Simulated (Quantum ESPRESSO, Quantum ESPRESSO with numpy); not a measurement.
# Band extrema and thermoelectric coefficients of CaF2 (Fluorite), part 4 of 4

Aim: where do the bands of CaF2 (Fluorite) have their extrema, how heavy are electrons and holes, and what Seebeck coefficient follows?

Quantum ESPRESSO 7.5; DFT LDA, scalar-relativistic, plane waves, PseudoDojo norm-conserving pseudopotentials.

So far, gap (eV): step 5 (curvature at the band edges) 6.95.

## Step 6: Boltzmann transport at constant relaxation time

Boltzmann transport with one relaxation time: doping only moves the chemical potential, and τ drops out of the Seebeck and Hall coefficients.

This step: DFT LDA, scalar-relativistic, plane waves, PseudoDojo norm-conserving pseudopotentials (Quantum ESPRESSO with numpy post-processing).

This step gave:

* hole density-of-states mass at 300 K: 7.42 m_e, all valleys
* electron density-of-states mass at 300 K: 0.552 m_e, all valleys; rough where light
* gap used: 6.948 eV

Rigid bands, constant relaxation time; rows that the mesh does not resolve are left out; x, y and z agree. Transport, by row, the first 40 of 48 rows:

```
T (K)  doping (cm^-3, + holes)  mu - E_VBM (eV)  S x (uV/K)  sigma/tau x (1/(Ω m s))  kappa_e/tau x (W/(m K s))  S² sigma/tau x (W/(m K² s))  R_H, B along z (cm³/C)  Lorenz number (1e-8 V²/K²)  conductivity mass (m_e)  minority/majority carriers  mean S with tau ~ 1/DOS (uV/K)
  300                 -1.00e21             7.55       -17.1                  4.18e19                    3.05e14                      1.23e10                -0.00625                        2.43                    0.674                   7.40e-128                            -7.6
  300                 -3.00e20            7.231       -37.5                  1.41e19                    1.00e14                      1.98e10                 -0.0208                        2.38                    0.601                   5.60e-122                           -22.8
  300                 -1.00e20            7.084         -75                  4.90e18                    3.31e13                      2.76e10                 -0.0625                        2.25                    0.575                   5.00e-119                           -49.1
  300                 -3.00e19            7.001      -142.6                  1.50e18                    9.18e12                      3.06e10                  -0.208                        2.04                    0.562                   4.20e-117                          -108.3
  300                 -1.00e19            6.955      -224.1                  5.05e17                    2.91e12                      2.54e10                  -0.624                        1.92                    0.558                   7.20e-116                          -183.4
  300                 -3.00e18            6.918      -322.8                  1.52e17                    8.51e11                      1.58e10                   -2.08                        1.87                    0.556                   1.00e-114                          -278.8
  300                 -1.00e18            6.888        -416                  5.07e16                    2.81e11                       8.77e9                   -6.24                        1.85                    0.556                   9.70e-114                          -370.9
  300                 -1.00e17            6.828      -613.8                  5.07e15                    2.80e10                       1.91e9                   -62.4                        1.84                    0.556                   1.00e-111                          -568.1
  300                  1.00e17           0.2205       948.1                  1.37e15                     7.73e9                       1.23e9                    28.4                        1.88                     2.06                   1.00e-111                           890.2
  300                  1.00e18            0.161       749.7                  1.37e16                    7.73e10                       7.70e9                    2.84                        1.88                     2.06                   1.00e-113                           691.8
  300                  3.00e18           0.1326       655.1                  4.11e16                    2.32e11                      1.76e10                   0.947                        1.88                     2.06                   1.10e-114                           597.2
  300                  1.00e19           0.1013       551.5                  1.37e17                    7.73e11                      4.17e10                   0.284                        1.88                     2.06                   1.00e-115                           493.7
  300                  3.00e19           0.0726       457.3                  4.10e17                    2.32e12                      8.58e10                  0.0946                        1.89                     2.06                   1.10e-116                           399.7
  300                  1.00e20           0.0402       355.1                  1.36e18                    7.75e12                      1.72e11                  0.0284                        1.89                     2.07                   9.40e-118                           298.3
  300                  3.00e20           0.0084       264.6                  4.05e18                    2.33e13                      2.83e11                 0.00942                        1.92                     2.09                   9.20e-119                             210
  300                  1.00e21          -0.0338       173.4                  1.32e19                    7.78e13                      3.95e11                 0.00276                        1.97                     2.14                   5.40e-120                             126
  600                 -1.00e21            7.545       -34.5                  4.16e19                    5.94e14                      4.94e10                -0.00625                        2.38                    0.677                    6.80e-64                           -14.8
  600                 -3.00e20            7.224       -73.1                  1.40e19                    1.87e14                      7.45e10                 -0.0208                        2.23                    0.606                    1.10e-60                           -45.5
  600                 -1.00e20            7.068      -133.4                  4.84e18                    5.95e13                      8.62e10                 -0.0625                        2.05                    0.582                    6.90e-59                           -96.6
  600                 -3.00e19            6.966      -220.8                  1.48e18                    1.70e13                      7.19e10                  -0.208                        1.92                    0.573                    1.70e-57                          -178.1
  600                 -1.00e19            6.898      -310.2                  4.94e17                    5.55e12                      4.76e10                  -0.625                        1.87                     0.57                    1.90e-56                          -265.1
  600                 -3.00e18            6.831      -412.1                  1.49e17                    1.65e12                      2.52e10                   -2.08                        1.85                    0.569                    2.30e-55                          -365.9
  600                 -1.00e18            6.773      -506.2                  4.96e16                    5.49e11                      1.27e10                   -6.25                        1.85                    0.569                    2.10e-54                          -459.7
  600                 -1.00e17            6.654      -704.4                  4.96e15                    5.49e10                       2.46e9                   -62.5                        1.84                    0.568                    2.10e-52                          -657.7
  600                  1.00e17           0.5015        1052                  1.20e15                    1.39e10                       1.32e9                    23.7                        1.93                     2.36                    2.10e-52                           985.2
  600                  1.00e18           0.3824       853.6                  1.20e16                    1.39e11                       8.71e9                    2.37                        1.93                     2.36                    2.10e-54                           786.7
  600                  3.00e18           0.3256         759                  3.58e16                    4.16e11                      2.07e10                   0.789                        1.93                     2.36                    2.30e-55                           692.1
  600                  1.00e19           0.2633       655.3                  1.20e17                    1.39e12                      5.13e10                   0.237                        1.93                     2.36                    2.10e-56                           588.4
  600                  3.00e19           0.2063       560.8                  3.58e17                    4.16e12                      1.13e11                  0.0788                        1.94                     2.36                    2.30e-57                           493.9
  600                  1.00e20           0.1433       457.5                  1.19e18                    1.39e13                      2.50e11                  0.0236                        1.94                     2.36                    2.10e-58                           390.8
  600                  3.00e20           0.0846       364.4                  3.56e18                    4.16e13                      4.72e11                 0.00777                        1.95                     2.38                    2.20e-59                           297.9
  600                  1.00e21           0.0157       265.6                  1.16e19                    1.39e14                      8.21e11                 0.00224                        1.99                     2.42                    1.80e-60                           199.6
  900                 -1.00e21            7.534       -52.9                  4.09e19                    8.73e14                      1.15e11                -0.00629                        2.37                    0.688                    2.30e-42                           -20.2
  900                 -3.00e20             7.21      -104.5                  1.38e19                    2.62e14                      1.50e11                 -0.0208                        2.12                    0.614                    5.00e-40                           -68.2
  900                 -1.00e20            7.041      -176.5                  4.76e18                    8.38e13                      1.48e11                 -0.0625                        1.96                    0.593                    1.30e-38                          -133.8
  900                 -3.00e19            6.915      -270.7                  1.45e18                    2.44e13                      1.06e11                  -0.208                        1.87                    0.585                    2.20e-37                          -224.3
  900                 -1.00e19             6.82      -362.5                  4.84e17                    8.05e12                      6.36e10                  -0.625                        1.85                    0.582                    2.30e-36                          -314.7
  900                 -3.00e18            6.723      -465.2                  1.45e17                    2.40e12                      3.15e10                   -2.08                        1.84                    0.581                    2.60e-35                          -416.9
  900                 -1.00e18            6.637      -559.5                  4.85e16                    8.00e11                      1.52e10                   -6.25                        1.83                    0.581                    2.40e-34                          -511.1
  900                 -1.00e17            6.458      -757.8                  4.85e15                    8.00e10                       2.79e9                   -62.5                        1.83                    0.581                    2.40e-32                          -709.3
```

Mean of the diagonal. Seebeck coefficient against p-type doping:

```
p-type doping (cm^-3)  300 K (μV/K)  600 K (μV/K)  900 K (μV/K)
               1.0e17           948          1052          1120
               1.0e18           750           854           922
               3.0e18           655           759           827
               1.0e19           552           655           723
               3.0e19           457           561           629
               1.0e20           355           458           525
               3.0e20           265           364           431
               1.0e21           173           266           330
```

The density of states has structure finer than the step of the table below, so its rows give means over 0.5 eV, whole bins alone (the curve runs from -1.5 to 8.42 eV). Peaks (eV: height): -1.42: 5.37, -0.34: 11.0.

Density of states against energy, zero at the valence-band maximum; means over each step:

energy (eV), density of states (states/eV/cell) and a bar:
```
     -1.0        3.7 ################
     -0.5        7.0 ##############################
      0.0        1.4 ######
      0.5        0.0 
      1.0        0.0 
      1.5        0.0 
      2.0        0.0 
      2.5        0.0 
      3.0        0.0 
      3.5        0.0 
      4.0        0.0 
      4.5        0.0 
      5.0        0.0 
      5.5        0.0 
      6.0        0.0 
      6.5        0.0 
      7.0        0.0 
      7.5        0.1 
      8.0        1.0 #####
```

Settings: bands on 18×18×18 points, 1247 star functions (5 a point), sums on 108×108×108; no shift of the gap.

The thermal density-of-states mass of electrons, 0.55 mₑ, agrees with 0.55 mₑ from the curvature and the valley count.

## Step 7: Summary of results

```yaml
gap: 6.948 eV, indirect
valence_band_maximum: X
conduction_band_minimum: Γ
electron_masses_m: 0.545, 0.545, 0.545
hole_masses_m: 0.783, 7.24, 7.24
hole_valleys: 3
seebeck_coefficient_at_300_k_n_type_1e19_cm_minus3_x_y_z: -224, -224, -224 µV/K
seebeck_coefficient_at_300_k_p_type_1e19_cm_minus3_x_y_z: 552, 552, 552 µV/K
```

**Reading.** CaF2 (Fluorite) has an indirect gap of 6.95 eV at this level, from X to Γ, with conductivity masses of 0.55 mₑ (from the curvature) for electrons and 1.9 mₑ for holes. The conduction valley is nearly isotropic. At 1e20 cm⁻³ and 300 K the power factor over τ is larger for holes, by a factor of 6.2; equal relaxation times are assumed, which favours heavy bands. Between 1e17 and 1e18 cm⁻³ the Seebeck coefficient of holes falls by 198 µV/K, the (k/e) ln 10 = 198 µV/K a decade of a non-degenerate gas. Holes in wide-gap halides tend to trap themselves and hop, and such crystals are hard to dope, so the p-type rows are formal. Semilocal functionals usually give gaps that are too small, and light masses that are too light along with them.

Measured cost of this study's runs, whether or not they are used above (Quantum ESPRESSO's pw.x, LDA, CaF2, 3 atoms, cutoff 84 Ry), all on 8 MPI ranks of Intel Xeon 6975P-C (Granite Rapids), shared host:

| run | k-mesh | dense mesh | wall time |
| --- | --- | --- | --- |
| SCF | 6×6×6 | – | 2.3 s |
| SCF | 8×8×8 | – | 4.3 s |
| states at fixed density | 18×18×18 | 18×18×18 | 11 s |
| bands at fixed density | – | – | 9.7 s |

Each time is that of one step. Some steps read the files of earlier runs, which need not all be listed here.

[Launcher and loader lines and one remark on files are left out of these logs.]

[Logs are printed without paths, hosts, clocks, repeated set-up lines and the standing remarks that a program may print on its own settings, such as how far it seeks lower states.]

[Hosts, paths, dates, database ids (printed as entryN), source tags and the programs' standing remarks are cut or masked in the printed files.]
